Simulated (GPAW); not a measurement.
Entries from a set of simulations; values are calculated unless marked as measured.

```json
{"subject": "Near-edge structure at the Zn K edge of TiZnO3 (R-3)", "lattice_ang": [[2.5646, 1.4807, 4.6946], [-2.5646, 1.4807, 4.6946], [0.0, -2.9613, 4.6946]], "atoms": [["Zn", 0.3607, 0.3607, 0.3607], ["Zn", 0.6393, 0.6393, 0.6393], ["Ti", 0.1456, 0.1456, 0.1456], ["Ti", 0.8544, 0.8544, 0.8544], ["O", 0.7765, 0.4368, 0.0505], ["O", 0.4368, 0.0505, 0.7765], ["O", 0.0505, 0.7765, 0.4368], ["O", 0.5632, 0.9495, 0.2235], ["O", 0.2235, 0.5632, 0.9495], ["O", 0.9495, 0.2235, 0.5632]], "method": "X-ray absorption from dipole matrix elements to empty bands, plane-wave PAW LDA (and 1 further level or step)", "program": "GPAW 26.7.0", "settings_of_one_run": "absorber element Zn, edge K, core hole FCH, cutoff 500 eV, 5×5×5 k-mesh, smearing width 0.02 eV, charge keyword 0 e, hole distance 5.129 Å, k mesh spectrum 5×5×5, empty bands 77, core width tabulated 1.67 eV", "cost": "7 runs, 7.8 min in all on 4 MPI ranks of Intel Xeon 6975P-C (Granite Rapids), shared host (the runs of this entry)", "notes": "The script folds with a Gaussian, whereas the core hole’s own line is a Lorentzian, so the onset is too steep and the first peak too high. The holes are only 5.1 Å apart, so the shape is probably not converged with cell size; no larger cell was run here. The mesh is coarse (0.33 Å⁻¹ between points), so small maxima may be mesh ripples. The structure is a computed Materials Project entry and may be a hypothetical form.", "results": {"absorber_and_edge": "Zn K, atom 1 of the ground-state input (counted from 1)", "surroundings": "3 O at 2.05 Å and 3 O at 2.26 Å (distorted octahedral, site symmetry 3)", "highest_intensity_below_24_ev": "6.8 eV above the zero, height 3.02", "photon_energy_of_the_zero_with_the_added_terms": "9641.4 eV (raw 9672.2 eV; LDA puts this hole about 19 eV below PBE, itself good to a few eV)"}}
```

[Logs are printed without paths, hosts, clocks, repeated set-up lines and the standing remarks that a program may print on its own settings, such as how far it seeks lower states.]

[Hosts, paths, dates, database ids (printed as entryN), source tags and the programs' standing remarks are cut or masked in the printed files.]

[Lists of maxima count a maximum above −3 eV only where it reaches 4 % of the highest in the window and stands out from its surroundings by 2 % of it (1.5 % where it reaches 55 %); shoulders and weaker maxima are passed over, and of the rest the first, up to two pre-edge ones and the few strongest are named.]
